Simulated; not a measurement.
# Cost against accuracy in the optics of VO2 (model structure)

How far do the settings move the optical read-outs of VO2 (model structure)? The structure is a model built here, which may or may not match a known phase.

Program: an electronic-structure code. Level of theory: DFT, PBE+U, plane-wave PAW, default files, scalar-relativistic, independent-particle optical response without local fields. Results are calculated unless marked as measured.

This is a report of a sequence of runs, with most program output left out.

## Step 1: Set-up

The cell holds 3 atoms: 1 V and 2 O. Cell: a = 2.637 Å, b = 2.637 Å, c = 28.382 Å, α = 90.0°, β = 90.0°, γ = 120.0°. All S replaced by O in a single layer of VS2. Vacuum lies along c. The height across the vacuum is the one that the program set for its solve, not the one typed.

## Step 2: Relaxation

The structure was built or cut out here, so it is relaxed before any spectrum is computed.

This step: DFT, PBE+U, plane-wave PAW, default files, scalar-relativistic, relaxation.

Contents of input.yaml:

```yaml
crystal:
  lattice:
    - [2.63734981, 0.0, 0.0]
    - [-1.3186749, 2.28401193, 0.0]
    - [0.0, 0.0, 18.84047793]
  atoms:
    - { symbol: V, position: [0.33333333, 0.66666667, 0.5], spin: 2.0 }
    - { symbol: O, position: [0.0, 0.0, 0.56080425] }
    - { symbol: O, position: [0.66666667, 0.33333333, 0.43919575] }
  periodic: [true, true, false]
magnetization:
  spin_polarized: true
kpoints:
  mp_grid: { grid: [12, 12, 1] }
scf:
  occupations: { method: fermi_dirac, width: 0.05 }
hamiltonian:
  xc: pbe
  pseudopotentials: { kind: paw }
  hubbard: [{ species: V, l: d, u_eff: 3.25 }]
output:
  forces: true
  stress: true
relax:
  f_tol: 0.02
  max_steps: 50
  cell: {}
```

Command:

```bash
$ dft run input.yaml --threads 4 --pin off --max-ram 8192MiB --backend cpu --events-out ev --progress --plain --runs-dir out
```

Run time: 2.3 min. Hardware: 4 threads of AMD EPYC 7R13 (Zen 3), shared host; peak memory 1.5 GiB.

With the open boundary the program solves in a cell lengthened to 28.4 Å along the normal; volumes below are of that cell.

The steps of the relaxation:

```csv
step,energy less that of the first step (eV),largest force component (eV/Å),volume (Å³)
1,0.0000,0.7080,170.97
2,-0.6194,0.1602,188.04
3,-0.7792,0.0776,201.59
4,-0.7843,0.0475,204.82
5,-0.7842,0.0323,205.40
6,-0.7842,0.0000,205.47
7*,-1.0503,0.1670,205.47
8,-1.0991,0.1891,216.75
9,-1.1009,0.0061,216.87
10*,-1.1135,0.0067,216.87
11,-1.1134,0.0002,217.13
12*,-1.1135,0.0002,217.13
13,-1.1737,0.6065,217.13
14,-1.2149,0.4899,216.29
15,-1.2605,0.1622,215.17
16,-1.2636,0.0950,216.65
17,-1.2648,0.0510,215.79
18,-1.2650,0.0016,215.93
19*,-1.2661,0.0018,215.93
20,-1.2661,0.0008,216.05
21*,-1.2661,0.0008,216.05
21*,-1.2661,0.0008,216.05
```

Relaxation steps marked * repeat the geometry before them on a plane-wave basis chosen anew for their cell, so energy and pressure can jump there.

```
cell as run  before   after   change
      a (Å)   2.637   2.921  +10.8 %
      b (Å)   2.637   3.059  +16.0 %
      γ (°)  120.00  121.57   +1.3 %
```

The atoms that moved most (Å, along periodic axes as changes of fractional coordinates times the final cell, across vacuum about the mean position):

```
atom      dx      dy      dz  length
  O3   0.040   0.023   0.194   0.199
  O2  -0.040  -0.023  -0.194   0.199
```

The relaxed structure:

```xyz
3
Lattice="2.9199 -0.0801 0.0000 -1.5294 2.6489 0.0000 0.0000 0.0000 28.3823" Properties=species:S:1:pos:R:3
V    -0.0463    1.7392    9.4202
O    -0.0398   -0.0230   10.3719
O     1.4766    0.8525    8.4686
```

The relaxation ends with a largest force component of 7.8e-4 eV/Å.

## Step 3: Spectrum

With the density converged, the vertical transitions are summed over the zone.

This step: DFT, PBE+U, plane-wave PAW, default files, scalar-relativistic, independent-particle optical response without local fields.

Contents of input.yaml:

```yaml
crystal:
  lattice:
    - [2.9199336667, -0.080128057, 0.0]
    - [-1.5293597606, 2.6489288151, 0.0]
    - [0.0, 0.0, 16.9]
  atoms:
    - { symbol: V, position: [0.3333333333, 0.6666666667, 0.5], spin: 2.0 }
    - { symbol: O, position: [-0.0184617946, -0.0092308973, 0.5563126801] }
    - { symbol: O, position: [0.6851284613, 0.3425642306, 0.4436873199] }
magnetization:
  spin_polarized: true
kpoints:
  mp_grid: { grid: [11, 11, 1] }
scf:
  occupations: { method: gaussian, width: 0.02 }
hamiltonian:
  xc: pbe
  pseudopotentials: { kind: paw }
  hubbard: [{ species: V, l: d, u_eff: 3.25 }]
output:
  optics:
    e_range: [0, 10]
    de: 0.05
    sigma: 0.05
    nscf_kmesh: { grid: [20, 20, 1] }
    bands: { spectra_wanted_up_to: 10 }
```

The job ended after 85 s (4 threads; peak memory 1.8 GiB; 5.4 min of CPU time).

Read-outs, printed or worked out from the files:

| Quantity | Value |
| --- | --- |
| magnetization | 1.0000 μB |
| absolute magnetization | 1.210 μB |
| site moments | 0.8327, -0.04624, -0.04624 μB |
| static polarisability along x | 2.867 Å |
| onset (0.5 % absorbance, or the direct gap if higher) | 1.572 eV |
| strongest absorbance peak | 6.214 eV |
| peak absorbance | 16.31 % |
| least direct gap on the mesh | 1.572 eV |
| bands summed | 24 |
| spectra valid up to | 12.31 eV |
| program's estimate of the k-sum error in Im epsilon | 0.07 % |
| electrons in the f-sum | 8.724 |

The absorbance of the free sheet has structure finer than the step of the table below, so its rows give means over 0.25 eV, whole bins alone (the curve runs from 0 to 9.4 eV). Peaks (eV: height): E ∥ x 2.300: 4.58, 3.800: 7.23, 4.350: 10.4, 4.900: 14.8, 5.600: 14.3, 6.200: 16.2, 6.950: 13.8; E ∥ y 2.500: 3.37, 3.850: 5.27, 4.850: 14.8, 5.350: 14.0, 6.250: 14.4, 6.750: 11.9.

Table of absorbance of the free sheet by photon energy; means over each step:

```csv
photon energy (eV),E ∥ x (%),E ∥ y (%)
1.25,0,0
1.50,0.631,0.268
1.75,1.76,0.707
2.00,0.904,0.494
2.25,3.26,2.13
2.50,3.55,2.81
2.75,1.90,1.56
3.00,2.20,1.67
3.25,3.00,2.29
3.50,4.63,3.17
3.75,6.67,4.49
4.00,5.55,3.90
4.25,7.86,5.16
4.50,8.34,6.11
4.75,9.01,9.64
5.00,11.4,10.9
5.25,10.4,11.2
5.50,12.7,12.1
5.75,12.1,11.2
6.00,12.3,12.1
6.25,14.9,13.6
6.50,11.6,10.8
6.75,12.6,11.4
7.00,12.0,10.7
7.25,9.13,9.32
7.50,7.35,8.20
7.75,6.21,6.41
8.00,5.48,6.27
8.25,4.15,4.68
8.50,3.64,3.88
8.75,4.15,4.52
9.00,4.36,4.66
9.25,4.73,4.42
```

## Step 4: Sum at the mesh points, 19×19×1

How good is the plain sum over mesh points?

Edit input.yaml of step 3 so:

```diff
@@ -24,3 +24,4 @@
     sigma: 0.05
-    nscf_kmesh: { grid: [20, 20, 1] }
+    nscf_kmesh: { grid: [19, 19, 1] }
+    kdotp_interpolation: "off"
     bands: { spectra_wanted_up_to: 10 }
```

Wall time 47 s (4 threads); peak memory 1.3 GiB; 3 min of CPU time.

This step gave:

```
static polarisability along x : 2.866 Å
least direct gap on the mesh  : 1.576 eV
```

The sum runs over mesh points 0.13 Å⁻¹ apart with no interpolation, so peaks are partly noise of the mesh and static values carry its error.

The absorbance of the free sheet, E ∥ x has structure finer than the step of the table below, so its rows give means over 0.25 eV, whole bins alone (the curve runs from 0 to 9.4 eV). Peaks (eV: height): base run 2.300: 4.58, 3.800: 7.23, 4.350: 10.4, 4.900: 14.8, 5.600: 14.3, 6.200: 16.2, 6.950: 13.8; sum at the mesh points, 19×19×1 4.350: 10.8, 4.900: 15.6, 5.100: 11.7, 5.400: 13.7, 6.250: 16.0, 6.900: 14.0, 7.250: 10.00.

The runs together, line E ∥ x. The absorbance of the free sheet, E ∥ x by photon energy; means over each step:

| photon energy (eV) | base run (%) | sum at the mesh points, 19×19×1 (%) |
| --- | --- | --- |
| 1.25 | 0 | 0 |
| 1.50 | 0.631 | 0.637 |
| 1.75 | 1.76 | 1.79 |
| 2.00 | 0.904 | 0.887 |
| 2.25 | 3.26 | 3.24 |
| 2.50 | 3.55 | 3.60 |
| 2.75 | 1.90 | 1.84 |
| 3.00 | 2.20 | 2.08 |
| 3.25 | 3.00 | 3.15 |
| 3.50 | 4.63 | 4.62 |
| 3.75 | 6.67 | 6.81 |
| 4.00 | 5.55 | 5.37 |
| 4.25 | 7.86 | 7.88 |
| 4.50 | 8.34 | 8.22 |
| 4.75 | 9.01 | 9.10 |
| 5.00 | 11.4 | 11.5 |
| 5.25 | 10.4 | 10.1 |
| 5.50 | 12.7 | 12.8 |
| 5.75 | 12.1 | 12.2 |
| 6.00 | 12.3 | 12.1 |
| 6.25 | 14.9 | 14.9 |
| 6.50 | 11.6 | 11.5 |
| 6.75 | 12.6 | 12.6 |
| 7.00 | 12.0 | 12.0 |
| 7.25 | 9.13 | 9.08 |
| 7.50 | 7.35 | 7.32 |
| 7.75 | 6.21 | 6.25 |
| 8.00 | 5.48 | 5.46 |
| 8.25 | 4.15 | 4.14 |
| 8.50 | 3.64 | 3.66 |
| 8.75 | 4.15 | 4.18 |
| 9.00 | 4.36 | 4.30 |
| 9.25 | 4.73 | 4.84 |

The static polarisability stays at 2.87 Å and the least direct gap goes from 1.57 to 1.58 eV, in 56 % of the base run's time.

## Step 5: What came out

| Quantity | Value |
| --- | --- |
| static polarisability along x | 2.87 Å |
| onset (0.5 % absorbance, or the direct gap if higher) | 1.57 eV |
| strongest absorbance peak | 6.21 eV |
| peak absorbance | 16.3 % |

In words: The static polarisability changes by under 1 % in “sum at the mesh points, 19×19×1”. Lines 0.05 eV wide carry a tail of absorption under the direct gap, past the threshold already at 1.52 eV. Excitons and phonon-assisted transitions are missing, and so are local fields. In the base run ε includes the program's bounded estimate of what the bands above those summed add. The magnetic state comes from one start and need not be the lowest. In the base run the cell is 16.9 Å high, and the in-plane polarisability is (ε − 1) times that height over 4π; a run in another cell uses its own height.

[Logs are printed without paths, hosts, clocks, repeated set-up lines and the standing remarks that a program may print on its own settings, such as how far it seeks lower states.]

[Hosts, paths, dates, database ids (printed as entryN), source tags and the programs' standing remarks are cut or masked in the printed files.]
